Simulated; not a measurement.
# V_O (site 1) in ZrO2 (P2_1/c), charge −1

Aim: the structure, spin and electronic states of V_O (site 1) in ZrO2 (P2_1/c) with charge −1. The model is a cell of 96 host atoms with 1 O taken out.

Method: plane-wave PAW DFT, r2SCAN; relaxation and single points of a defect supercell at fixed charge in a uniform background.

**1. The structure**

The cell holds 95 atoms: 32 Zr and 63 O. Cell: a = 10.304 Å, b = 10.454 Å, c = 10.658 Å, α = 90.0°, β = 99.4°, γ = 90.0°. It derives from ZrO2 (space group P2_1/c). Nearest the centre at fractional (0.465, 0.417, 0.578): Zr14 at 2.05 Å, Zr87 at 2.07 Å, Zr1 at 2.16 Å, O10 at 2.55 Å, O76 at 2.58 Å, O11 at 2.80 Å, O23 at 2.80 Å, O65 at 2.85 Å. The cell carries charge −1.

Screening for the image-charge correction: ε∞ = principal values (4.99, 5.46, 5.48), ε0 = principal values (17.55, 22.75, 24.92), computed on the host (DFPT, PBEsol, on the r2SCAN cell), and a cell off the functional's own equilibrium shifts the ionic part.

The cell's shortest repeat is 10.3 Å.

Spin is on, and the cell's moment is fixed at 1 μB.

**2. Relaxation, r2SCAN**

Each atom starts 0.05 Å or so off its site in a random direction. Forces are taken at one point at (¼, ¼, ¼). The cell holds 1 electron more than the neutral one, with a uniform background that keeps it neutral on the whole. The electron count is odd, so at least one spin is unpaired; this run locks the moment at 1 μB.

Contents of qm1_M1.relax/input.yaml:

```yaml
crystal:
  lattice:
    - [5.15224356, 0.0, 0.00176417]
    - [0.0, 5.22701853, 0.0]
    - [-0.87177064, 0.0, 5.25741753]
  atoms:
    - { symbol: Zr, position: [0.7238563, 0.95788826, 0.79024022] }
    - { symbol: Zr, position: [0.7238563, 0.54211174, 0.29024022] }
    - { symbol: Zr, position: [0.2761437, 0.45788826, 0.70975978] }
    - { symbol: Zr, position: [0.2761437, 0.04211174, 0.20975978] }
    - { symbol: O, position: [0.06920479, 0.16631108, 0.84402479] }
    - { symbol: O, position: [0.06920479, 0.33368892, 0.34402479] }
    - { symbol: O, position: [0.55039684, 0.25737204, 0.0220931] }
    - { symbol: O, position: [0.44960316, 0.75737204, 0.4779069] }
    - { symbol: O, position: [0.55039684, 0.24262796, 0.5220931] }
    - { symbol: O, position: [0.44960316, 0.74262796, 0.9779069] }
    - { symbol: O, position: [0.93079521, 0.66631108, 0.65597521] }
    - { symbol: O, position: [0.93079521, 0.83368892, 0.15597521] }
  supercell: [2, 2, 2]
  defects: [{ vacancy: 23 }]
total_charge: -1
basis:
  ecutwfc: 500
  xc_grid: 2
hamiltonian:
  xc: r2scan
  pseudopotentials: { kind: paw, paw: { folder: soft_1 } }
kpoints:
  mp_grid: { grid: [1, 1, 1], shift: [0.25, 0.25, 0.25] }
magnetization:
  spin_polarized: true
  initial_magnetization: 1
  spin_locking: { lock_magnetization: hard }
scf:
  occupations: { method: fixed }
  max_iter: 60
output:
  forces: true
  charged_corrections:
    epsilon: [[5.41, 0.0, 0.17], [0.0, 5.46, 0.0], [0.17, 0.0, 5.06]]
    static_epsilon: [[24.57, 0.0, 1.56], [0.0, 22.75, 0.0], [1.56, 0.0, 17.9]]
relax:
  f_tol: 0.02
  max_steps: 80
  random_displacement: { amplitude: 0.05, seed: 5255 }
checkpoint:
  write: "../qm1_M1.relax.run"
  compress: false
  write_wavefunctions: true
  write_every: 100000
```

Launch:

```bash
dft run input.yaml --threads 8 --pin off --max-ram 15073MiB --backend cpu --events-out ev --progress --plain --runs-dir out
```

Numbers of over 12 decimals in the logs are rounded to 6 here.

Log:

```text
[... repeated set-up lines and file paths are left out, and long positions are rounded to six places ...]
Warning: This run holds its total moment fixed (magnetization.spin_locking.lock_magnetization: hard) and mixes its density by anderson or broyden (scf.mixing.algorithm, typed or taken by auto). [...]
Engine: dft, aarch64-unknown-linux-gnu
Pseudopotentials: kind: paw
Pseudopotential: Zr, paw, valence charge 12, recommended cutoff 500 eV (meta_gga), soft_1/Zr.paw
Pseudopotential: O, paw, valence charge 6, recommended cutoff 500 eV (meta_gga), soft_1/O.paw
Functional definition: r2SCAN
  parameter k0 = 0.174
  parameter k1 = 0.065
  parameter a1 = 4.9479
  exchange = r2scan_x(k0 = k0, k1 = k1, a1 = a1)
  correlation = r2scan_c
Crystal: 95 atoms, lattice volume = 1132.759 Å³
Basis set: ecut = 500 eV, 28759 PW (Γ), exchange–correlation on 160×160×160 points (8 copies of the dense FFT grid, shifted against one another)
Bands: 477, of which v1, the nominal top of the filled ones, is band 382 counted from 1 (381 counted from 0)
Symmetry: 1 space group operations
k-points: 1
Non-local potential: Zr, projectors of the file, l = 0: 3, l = 1: 2, l = 2: 2, l = 3: 1
Non-local potential: O, projectors of the file, l = 0: 2, l = 1: 2, l = 2: 1
PAW form: soft (Blöchl's): semilocal exchange-correlation on the pseudo side does not see the compensation charge
PAW frozen core: Zr, regenerated for the run's functional (the file was generated under x = pbe(κ = 0.804, μ = 0.219515), c = pbe(β = 0.066725))
PAW frozen core: O, regenerated for the run's functional (the file was generated under x = pbe(κ = 0.804, μ = 0.219515), c = pbe(β = 0.066725))
PAW one-centre angular grid: Zr, 590 points (default); XC on 160 Gauss nodes
PAW one-centre angular grid: O, 302 points (default); XC on 160 Gauss nodes
Initial density: superposition of atomic densities (chi_scale 0.1, normalization cell, long waves kept (reshape's long-wave potential 0.29 eV rms))
Starting moments: Σ|m| = 1 μB on 95 of 95 sites
Initial wavefunctions: pseudopotential atomic-orbital guess
Functional: x = r2scan, c = r2scan; τ floored in thin density (d = 2e-4 eV/Å³)
SCF iter   1: F=—  HF=-170231.211689 eV  |F-HF|=—  |Δ(HF+E_count)|=         —  Δρ=3.00e-2 (↑2.99e-2 ↓3.00e-2)  dr2=4.60e1  dr2_τ=2.02e0  dr2_m=8.20e-2  M=1.000 μB ∫|m|=1.057 μB  β_m=1.20  ethr=3.10e-3  ⟨swp⟩=5.0  Hψ=2622  notcnv=0  defer=184
preconditioner: auto → Resta (q_TF=auto, 2.554 Å⁻¹)  ε∞=5.1  [insulator: Δε(μ)=0.179 eV  Ē_g=12.243 eV  n_scr=316 (ndim 8)  ℏωp=24.8 eV  f_vac=0.000  ε∞_Penn≈5.1]
spin=Collinear: Resta preconditioning applied to the charge; magnetization (m = ρ↑ − ρ↓) channel mixes plain (no charge-response kernel on spin).
SCF iter   2: F=—  HF=-170232.197291 eV  |F-HF|=—  |Δ(HF+E_count)|=   9.86e-1  Δρ=2.14e-2 (↑2.14e-2 ↓2.14e-2)  dr2=2.17e1  dr2_τ=2.54e-1  dr2_m=3.56e-3  M=1.000 μB ∫|m|=1.121 μB  β_m=1.20  ethr=3.10e-3  ⟨swp⟩=3.0  Hψ=1780  notcnv=0  defer=182  κ⁻¹=1.0e0(r=1)
SCF iter   3: F=—  HF=-170235.004301 eV  |F-HF|=—  |Δ(HF+E_count)|=    2.81e0  Δρ=1.27e-2 (↑1.27e-2 ↓1.25e-2)  dr2=5.63e0  dr2_τ=8.88e-2  dr2_m=3.96e-2  M=1.000 μB ∫|m|=1.153 μB  β_m=1.20  ethr=2.85e-3  ⟨swp⟩=4.0  Hψ=2324  notcnv=0  defer=183  κ⁻¹=1.5e-1(r=2)
SCF iter   4: F=—  HF=-170235.727598 eV  |F-HF|=—  |Δ(HF+E_count)|=   7.23e-1  Δρ=7.36e-3 (↑7.36e-3 ↓7.12e-3)  dr2=2.32e0  dr2_τ=2.63e-2  dr2_m=6.96e-3  M=1.000 μB ∫|m|=1.175 μB  β_m=1.20  ethr=7.37e-4  ⟨swp⟩=2.5  Hψ=1608  notcnv=0  defer=183  κ⁻¹=3.3e-2(r=3)
SCF iter   5: F=—  HF=-170235.680173 eV  |F-HF|=—  |Δ(HF+E_count)|=   4.74e-2  Δρ=3.43e-3 (↑3.06e-3 ↓3.43e-3)  dr2=5.63e-1  dr2_τ=6.95e-3  dr2_m=6.64e-3  M=1.000 μB ∫|m|=1.194 μB  β_m=1.20  ethr=3.04e-4  ⟨swp⟩=3.0  Hψ=1265  notcnv=0  defer=187  κ⁻¹=1.6e-2(r=4)
SCF iter   6: F=—  HF=-170235.703097 eV  |F-HF|=—  |Δ(HF+E_count)|=   2.29e-2  Δρ=1.51e-3 (↑1.51e-3 ↓1.45e-3)  dr2=1.10e-1  dr2_τ=1.54e-3  dr2_m=2.36e-3  M=1.000 μB ∫|m|=1.142 μB  β_m=1.20  ethr=7.37e-5  ⟨swp⟩=3.5  Hψ=1251  notcnv=0  defer=187  κ⁻¹=2.6e-3(r=5)
SCF iter   7: F=—  HF=-170235.713342 eV  |F-HF|=—  |Δ(HF+E_count)|=   1.02e-2  Δρ=1.09e-3 (↑1.09e-3 ↓1.08e-3)  dr2=5.00e-2  dr2_τ=7.90e-4  dr2_m=2.63e-4  M=1.000 μB ∫|m|=1.130 μB  β_m=1.20  ethr=1.44e-5  ⟨swp⟩=3.0  Hψ=1622  notcnv=0  defer=187  κ⁻¹=8.5e-4(r=6)
SCF iter   8: F=—  HF=-170235.726069 eV  |F-HF|=—  |Δ(HF+E_count)|=   1.27e-2  Δρ=5.94e-4 (↑5.94e-4 ↓5.52e-4)  dr2=1.19e-2  dr2_τ=2.24e-4  dr2_m=2.95e-4  M=1.000 μB ∫|m|=1.129 μB  β_m=1.20  ethr=6.55e-6  ⟨swp⟩=3.5  Hψ=1497  notcnv=0  defer=187  κ⁻¹=1.3e-4(r=7)
SCF iter   9: F=—  HF=-170235.729099 eV  |F-HF|=—  |Δ(HF+E_count)|=   3.03e-3  Δρ=3.27e-4 (↑3.27e-4 ↓3.15e-4)  dr2=4.07e-3  dr2_τ=6.57e-5  dr2_m=3.17e-5  M=1.000 μB ∫|m|=1.128 μB  β_m=1.20  ethr=1.56e-6  ⟨swp⟩=2.0  Hψ=1265  notcnv=0  defer=187  κ⁻¹=6.8e-5(r=8)
SCF iter  10: F=—  HF=-170235.728386 eV  |F-HF|=—  |Δ(HF+E_count)|=   7.13e-4  Δρ=1.11e-4 (↑1.11e-4 ↓1.08e-4)  dr2=5.36e-4  dr2_τ=1.10e-5  dr2_m=1.06e-5  M=1.000 μB ∫|m|=1.127 μB  β_m=1.20  ethr=5.33e-7  ⟨swp⟩=2.5  Hψ=1584  notcnv=0  defer=187  κ⁻¹=2.4e-5(r=8)
SCF iter  11: F=—  HF=-170235.728519 eV  |F-HF|=—  |Δ(HF+E_count)|=   1.33e-4  Δρ=7.49e-5 (↑7.49e-5 ↓6.90e-5)  dr2=1.80e-4  dr2_τ=4.35e-6  dr2_m=2.62e-6  M=1.000 μB ∫|m|=1.127 μB  β_m=1.20  ethr=7.02e-8  ⟨swp⟩=2.5  Hψ=1539  notcnv=0  defer=187  κ⁻¹=2.6e-5(r=8)
SCF iter  12: F=—  HF=-170235.728612 eV  |F-HF|=—  |Δ(HF+E_count)|=   9.27e-5  Δρ=3.75e-5 (↑3.69e-5 ↓3.75e-5)  dr2=4.21e-5  dr2_τ=1.15e-6  dr2_m=4.15e-7  M=1.000 μB ∫|m|=1.127 μB  β_m=1.20  ethr=2.36e-8  ⟨swp⟩=2.5  Hψ=1630  notcnv=0  defer=187  κ⁻¹=1.8e-5(r=8)
SCF iter  13: F=—  HF=-170235.728640 eV  |F-HF|=—  |Δ(HF+E_count)|=   2.86e-5  Δρ=1.72e-5 (↑1.72e-5 ↓1.70e-5)  dr2=1.07e-5  dr2_τ=2.27e-7  dr2_m=2.04e-7  M=1.000 μB ∫|m|=1.127 μB  β_m=1.20  ethr=5.52e-9  ⟨swp⟩=3.0  Hψ=1541  notcnv=0  defer=187  κ⁻¹=1.0e-5(r=8)
SCF iter  14: F=-170235.728645 eV  HF=-170235.728644 eV  |F-HF|=2.93e-7  |Δ(HF+E_count)|=   3.95e-6  Δρ=8.88e-6 (↑8.88e-6 ↓8.73e-6)  dr2=3.20e-6  dr2_τ=4.78e-8  dr2_m=1.90e-8  M=1.000 μB ∫|m|=1.127 μB  ethr=1.31e-9  ⟨swp⟩=3.0  Hψ=2487  notcnv=0
SCF 1 converged in 14 iterations: F = -170235.728645 eV  dr2 = 3.20e-6
  greatest PAW one-centre occupation: 1.005 electrons in one spin orbital (limit 2), on the Zr atom at site 15 (counted from 0), in its partial waves of l = 0
relax step   1: F+E_penalty+E_count = -170235.72864471 eV  Δ(F+E_penalty+E_count) = +0.000e0 eV  max|allowed force component| = 1.749e0 eV/Å  Δτ_max = 0.0000 Å  (14 SCF iters, dr2 threshold 1.00e-5 eV, accepted)
[...]
SCF iter   4: F=—  HF=-170237.636120 eV  |F-HF|=—  |Δ(HF+E_count)|=   6.92e-5  Δρ=5.07e-5 (↑4.84e-5 ↓5.07e-5)  dr2=8.80e-5  dr2_τ=1.39e-6  dr2_m=2.67e-7  M=1.000 μB ∫|m|=1.192 μB  β_m=1.20  ethr=1.08e-7  ⟨swp⟩=2.0  Hψ=1294  notcnv=0  defer=182  κ⁻¹=8.4e-4(r=3)
SCF iter   5: F=—  HF=-170237.634320 eV  |F-HF|=—  |Δ(HF+E_count)|=   1.80e-3  Δρ=2.14e-5 (↑2.13e-5 ↓2.14e-5)  dr2=1.80e-5  dr2_τ=2.82e-7  dr2_m=3.75e-8  M=1.000 μB ∫|m|=1.192 μB  β_m=1.20  ethr=1.15e-8  ⟨swp⟩=2.0  Hψ=1473  notcnv=0  defer=182  κ⁻¹=2.1e-4(r=4)
SCF iter   6: F=—  HF=-170237.634323 eV  |F-HF|=—  |Δ(HF+E_count)|=   3.19e-6  Δρ=9.58e-6 (↑9.50e-6 ↓9.58e-6)  dr2=3.23e-6  dr2_τ=5.13e-8  dr2_m=2.82e-8  M=1.000 μB ∫|m|=1.192 μB  β_m=1.20  ethr=2.36e-9  ⟨swp⟩=3.0  Hψ=1475  notcnv=0  defer=182  κ⁻¹=6.0e-5(r=5)
SCF iter   7: F=—  HF=-170237.634325 eV  |F-HF|=—  |Δ(HF+E_count)|=   1.20e-6  Δρ=4.50e-6 (↑4.36e-6 ↓4.50e-6)  dr2=6.47e-7  dr2_τ=1.16e-8  dr2_m=7.09e-9  M=1.000 μB ∫|m|=1.192 μB  β_m=1.20  ethr=4.23e-10  ⟨swp⟩=2.5  Hψ=1477  notcnv=0  defer=182  κ⁻¹=1.1e-5(r=6)
SCF iter   8: F=—  HF=-170237.634325 eV  |F-HF|=—  |Δ(HF+E_count)|=   2.50e-7  Δρ=2.64e-6 (↑2.64e-6 ↓2.59e-6)  dr2=2.14e-7  dr2_τ=4.04e-9  dr2_m=2.18e-9  M=1.000 μB ∫|m|=1.192 μB  β_m=1.20  ethr=8.47e-11  ⟨swp⟩=3.0  Hψ=1476  notcnv=0  defer=182  κ⁻¹=3.6e-6(r=7)
SCF iter   9: F=-170237.634325 eV  HF=-170237.634325 eV  |F-HF|=1.21e-8  |Δ(HF+E_count)|=   6.78e-8  Δρ=1.43e-6 (↑1.38e-6 ↓1.43e-6)  dr2=8.01e-8  dr2_τ=1.19e-9  dr2_m=3.17e-10  M=1.000 μB ∫|m|=1.192 μB  ethr=1.31e-11  ⟨swp⟩=4.0  Hψ=2491  notcnv=0
SCF 13 converged in 9 iterations: F = -170237.634325 eV  dr2 = 8.01e-8
relax step  13: F+E_penalty+E_count = -170237.63432488 eV  Δ(F+E_penalty+E_count) = -1.342e-3 eV  max|allowed force component| = 1.938e-2 eV/Å  Δτ_max = 0.0053 Å  (9 SCF iters, accepted)
NSCF: frozen V_eff on 1 k-points
the band table was solved once a step of the walk had ended and its energy, with any forces and stress, was formed, with the checks that follow a solve (3888 applications of the Hamiltonian). They found nothing against the state; [...]
iter 1 solved again at ethr=1.05e-11 eV; its pass at ethr=3.10e-3 eV (dr2=8.00e-8 eV) is discarded
SCF iter   1: F=—  HF=-170237.634325 eV  |F-HF|=—  |Δ(HF+E_count)|=         —  Δρ=1.43e-6 (↑1.38e-6 ↓1.43e-6)  dr2=8.01e-8  dr2_τ=1.19e-9  dr2_m=3.16e-10  M=1.000 μB ∫|m|=1.192 μB  β_m=1.20  ethr=1.05e-11  ⟨swp⟩=1.0  Hψ=2648  notcnv=0
SCF iter   2: F=-170237.634325 eV  HF=-170237.634325 eV  |F-HF|=1.26e-8  |Δ(HF+E_count)|=   1.17e-8  Δρ=1.07e-6 (↑1.06e-6 ↓1.07e-6)  dr2=4.59e-8  dr2_τ=6.68e-10  dr2_m=7.66e-11  M=1.000 μB ∫|m|=1.192 μB  ethr=1.05e-11  ⟨swp⟩=3.5  Hψ=2078  notcnv=0
SCF 14 converged in 2 iterations: F = -170237.634325 eV  dr2 = 4.59e-8
NSCF: frozen V_eff on 1 k-points
the band table was solved once a step of the walk had ended and its energy, with any forces and stress, was formed, with the checks that follow a solve (2674 applications of the Hamiltonian). They found nothing against the state; [...]
SCF converged after 2 iterations
Stability not checked: this state was not tested for a lower state beside it, because the mixer in use, unlike msr1, does not test its closes by its own steps (another_mixer; see scf.mixing.algorithm and scf.lower_state_search)
Magnetization: 1.0000 μB (382.0000 up, 381.0000 down)
Absolute magnetization: 1.2075 μB (∫|ρ↑−ρ↓|, with the PAW one-centre terms)
Spin contamination: 0.0166 ħ² per cell (⟨S²⟩ above its minimum at these occupations)
Per-site moments (μB) at R_I (Å): [(-0.00248654, 0.842975), (0.00367883, 0.846762), (0.010991, 0.850018), [... 92 left out ...]
Free energy (F): -170237.634325 eV
Harris-Foulkes:  -170237.634325 eV  (|F-HF|=1.26e-8)
Internal energy: -170237.634325 eV  (E = F + TS)
E sigma→0 (E₀):  -170237.634325 eV
Fermi energy:    13.815333 (↑ 13.815333, ↓ 12.953832) eV
--- Per-component energies (eV) ---
  E_band       = -3694.524534
  E_kinetic    = 20885.315837
  E_local      = -40063.408534  (includes V_loc(G=0)·N_el)
  E_nonlocal   = 5552.045270
  E_hartree    = 14013.207838
  E_xc         = -9322.366797
  E_vxc        = -13021.775551  (∫ρ·V_xc dr)
  E_paw        = -105757.673165  (= ΣΔE_a)
  E_vpaw       = -5868.423482  (= ΣTr[D̂ρ^β])
  E_aug_tail   = 0.016739  (compensation charges beyond the density's cutoff)
  E_vtau       = 795.288518  (kinetic-family band-sum trace: ∫τ·v_τ [+ j·A + Jᵃ·Aᵃ] dr)
  E_ewald      = -55537.487485
  E_core_change = -7.284029  (= ΣΔE_core)
  E_smearing   = -0.000000  (= −TS)
  E_closure    = -0.000000  (closes the sum)
  E_deformation_potential = -20.043298  (in the stress; not in F)
  Σ components = -170237.634325   (vs F -170237.634325, Δ=0.00e0)
--- Forces (eV/Å), atoms counted from 1 ---
  atom   1  Zr     0.00426475     0.00235618    -0.00476004
  atom   2  Zr     0.00174581     0.00062502    -0.00933722
  [... 7 atoms left out ...]
  atom  10  O     -0.00120963     0.00043187     0.00817810
  atom  11  O     -0.00284451     0.00149689     0.00424780
  [... 2 atoms left out ...]
  atom  14  Zr    -0.00218737    -0.00657565     0.00030157
  [... 8 atoms left out ...]
  atom  23  O      0.00471750     0.00128886    -0.00466346
  [... 41 atoms left out ...]
  atom  65  O     -0.00360697     0.00423341     0.00144511
  [... 1 atom left out ...]
  atom  67  O     -0.00363982    -0.00082595    -0.00140281
  [... 8 atoms left out ...]
  atom  76  O     -0.00475006     0.00170239     0.00099886
  [... 10 atoms left out ...]
  atom  87  Zr     0.01430555     0.00179725    -0.00217878
  [... 1 atom left out ...]
  atom  89  O     -0.00592071    -0.00262249     0.00435925
  [... 6 atoms left out ...]
  max |Σ_I F_I| component: 1.43e-3 eV/Å
--- Charged-cell corrections in eV (Makov–Payne, q = -1.000 e, ε = [[24.570, 0.000, 1.560], [0.000, 22.750, 0.000], [1.560, 0.000, 17.900]]) ---
  F (periodic)     = -170237.634325  (uncorrected; the corrections below are reported, never added to it)
  E_corr1          = +0.090423  (monopole, q²α_M/2ε̄L, of the cell on which ε is isotropic)
  F Makov-Payne    = -170237.543902  (F + E_corr1; no measured alignment; for a localised charge, not one spread in a band: unchecked)
  no potential alignment in this run, which stands beside a crystal: run the host's input off dft write-host-input, and read the two finished runs by dft place-levels (neither reads a slab, a wire or a sheet, whose cell leaves a vacuum)
--- Band table (eV) ---
  k-point 0 ↑: bands = ["-39.1234", "-39.0958", "-39.0888", "-39.0843", [... 469 left out ...] "17.3603", "17.3946", "17.4030", "17.4500"]
  k-point 0 ↓: bands = ["-39.1238", "-39.0945", "-39.0871", "-39.0828", [... 469 left out ...] "17.3725", "17.4072", "17.4224", "17.4744"]
--- Relaxed structure (13 steps of the walk, 10 accepted, 0 SCFs on fresh bases) ---
  F+E_penalty+E_count = -170237.63432488 eV   max|allowed force component| = 1.938e-2 eV/Å
  atoms:
    - { symbol: Zr, position: [0.362490, 0.478325, 0.395281] }
    - { symbol: Zr, position: [0.361256, 0.271801, 0.144506] }
    [... 7 atoms left out ...]
    - { symbol: O, position: [0.227353, 0.372005, 0.487694] }
    - { symbol: O, position: [0.465790, 0.334378, 0.326261] }
    [... 2 atoms left out ...]
    - { symbol: Zr, position: [0.364677, 0.280859, 0.643177] }
    [... 8 atoms left out ...]
    - { symbol: O, position: [0.467004, 0.334894, 0.825237] }
    [... 41 atoms left out ...]
    - { symbol: O, position: [0.538503, 0.171369, 0.669404] }
    [... 1 atom left out ...]
    - { symbol: O, position: [0.723385, 0.378320, 0.738627] }
    [... 8 atoms left out ...]
    - { symbol: O, position: [0.534424, 0.579544, 0.425812] }
    [... 10 atoms left out ...]
    - { symbol: Zr, position: [0.635893, 0.519423, 0.605123] }
    [... 1 atom left out ...]
    - { symbol: O, position: [0.533667, 0.665347, 0.672632] }
    [... 6 atoms left out ...]
```

The job ended after 18 min (8 threads of Arm Neoverse V1, shared host; peak memory 7.7 GiB; 2.2 h of CPU time).

The steps of the relaxation:

```csv
step,energy less that of the first step (eV),largest force component (eV/Å)
1,0.0000,1.7485
2,-1.2178,0.7786
3,-1.8063,0.2179
4,-1.8234,0.0848
5,-1.8310,0.1386
6,-1.8317,0.2803
7,-1.8577,0.2714
8,-1.2624,1.8546
9,-1.8924,0.1933
10,-1.7285,0.8141
11,-1.9043,0.0554
12,-1.8929,0.1414
13,-1.9057,0.0194
```

Relaxation steps 8, 10, 12 were tried and not accepted.

The atoms that moved most (Å, from the sites as typed, ahead of the random displacement, the mean shift of all atoms taken out):

```csv
atom,dx,dy,dz,length
Zr14,0.033,0.103,-0.025,0.111
O20,-0.084,-0.022,0.041,0.096
O65,0.046,0.048,-0.032,0.074
Zr39,0.071,-0.017,0.007,0.074
O76,-0.007,-0.037,0.035,0.052
O42,0.003,0.041,-0.023,0.047
O23,0.023,0.019,-0.034,0.045
O71,0.029,-0.022,-0.009,0.038
```

The largest force component ends at 0.0194 eV/Å, within the tolerance of 0.02 eV/Å. The energy fell by 1.91 eV, counted from the randomly displaced start.

The atoms nearest to the centre after the run:

```csv
atom,distance (Å)
Zr14,1.954
Zr87,2.038
Zr1,2.158
O10,2.528
O76,2.531
O23,2.769
O65,2.804
O11,2.819
O89,2.834
```

(Continued in part 2 of 2.)

[Logs are printed without paths, hosts, clocks, repeated set-up lines and the standing remarks that a program may print on its own settings, such as how far it seeks lower states.]

[Hosts, paths, dates, database ids (printed as entryN), source tags and the programs' standing remarks are cut or masked in the printed files.]

[A defect's name tells the site on which it was built; relaxed atoms can leave that site.]

[For some hosts the program warned that the k-mesh of the response run may be too coarse for force constants and the static dielectric constant; such warnings are not shown here.]
